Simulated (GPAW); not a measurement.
Planning a run of GPAW 26.7.0 on RbBr (Fm-3m). The input:

```python
import json
import numpy as np
from gpaw.mpi import world
from gpaw.response.g0w0 import G0W0

gw = G0W0('full.gpw',
    filename='gw',
    kpts=[0],
    bands=(6, 10),
    ecut=175,
    nbands=423,
    integrate_gamma='WS',
    ppa=True)
gw.calculate()
res = {mode: {k: v for k, v in r.items() if k != 'sigma_eskwn'}
       for mode, r in gw.all_results.items()}

if world.rank == 0:
    with open('result.json', 'w') as f:
        json.dump(res, f, default=lambda x: x.tolist())
```

The database entry behind the starting cell differs from later determinations by our own check (about 0.5 % short), so it need not match the best structure at ambient conditions.

```sh
mpirun -n 4 gpaw python run.py
```

The stored states that it reads are on a 4×4×4 mesh. Symmetry: Fm-3m, No. 225, cubic system. The conventional cell has a = 6.854 Å, b = 6.854 Å, c = 6.854 Å, α = 90.00°, β = 90.00°, γ = 90.00°. Nearest to Rb lie 6 Br at 3.43 Å. Br has 6 Rb at 3.43 Å nearest. Farther neighbours and most contacts between anions are not listed.

**Question.** Estimate wall time and host memory on 4 MPI ranks of Intel Xeon Platinum 8375C at 2.90GHz (Ice Lake), shared host.

It took 4.6 min; on shared hardware allow 2.3 min to 9.1 min. Peak host memory was 1.6 GiB.

The screening grows as filled bands × empty bands × pairs of k points, times the square of the screening basis for the matrix.

[Paths, hosts, dates, memory and timing lines, banners, echoed tables and standing remarks are left out of the program output.]

[Logs are printed without paths, hosts, clocks, repeated set-up lines and the standing remarks that a program may print on its own settings, such as how far it seeks lower states.]

[Runs of the session that timed out or met a known fault of the program may be left out.]

[Hosts, paths, dates, database ids (printed as entryN), source tags and the programs' standing remarks are cut or masked in the printed files.]
